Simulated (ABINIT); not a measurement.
An input for ABINIT 10.8.3 (CsBH4 (F-43m)):

```
acell 3*1.0 Angstrom
rprim 
  0.000000000000 3.665985860000 3.665985860000
  3.665985860000 0.000000000000 3.665985860000
  3.665985860000 3.665985860000 0.000000000000
ntypat 3
znucl 55 5 1
natom 6
typat 1 2 3 3 3 3
xred 
  0.000000000000 0.000000000000 0.000000000000
  0.500000000000 0.500000000000 0.500000000000
  0.596621622500 0.596621622500 0.596621622500
  0.210135132500 0.596621622500 0.596621622500
  0.596621622500 0.596621622500 0.210135132500
  0.596621622500 0.210135132500 0.596621622500
pp_dirpath "pseudos"
pseudos "Cs.upf, B.upf, H.upf"
ecut 34
ngkpt 2 2 2
nshiftk 1
shiftk 0 0 0
kptopt 1
chksymbreak 0
iscf -2
irdden 1
istwfk *1
nband 79
nbdbuf 6
tolwfr 1e-09
nstep 60
prtvol 0
indata_prefix "in"
outdata_prefix "out"
tmpdata_prefix "tmp"
```

```sh
OMP_NUM_THREADS=1 mpirun -n 4 abinit run.abi > log
```

**Question.** How long will it take on 4 MPI ranks of Arm Neoverse V1, shared host, and how much memory?

It took 17 s; on shared hardware allow 8.4 s to 34 s. Peak host memory was 0.37 GiB.

[Paths, hosts, dates, memory and timing lines, banners, echoed tables and standing remarks are left out of the program output.]

[Logs are printed without paths, hosts, clocks, repeated set-up lines and the standing remarks that a program may print on its own settings, such as how far it seeks lower states.]

[Runs of the session that timed out or met a known fault of the program may be left out.]

[Hosts, paths, dates, database ids (printed as entryN), source tags and the programs' standing remarks are cut or masked in the printed files.]

[G0W0 gaps are taken among the corrected bands and points alone; a level outside them can change the order at an edge.]

[Where the unnamed code stands beside ABINIT at settings called matched, ABINIT's density can come from a denser mesh and the files from another edition; pairs whose starting gaps differed by over 0.03 eV were left out, so agreement reads better than it is.]
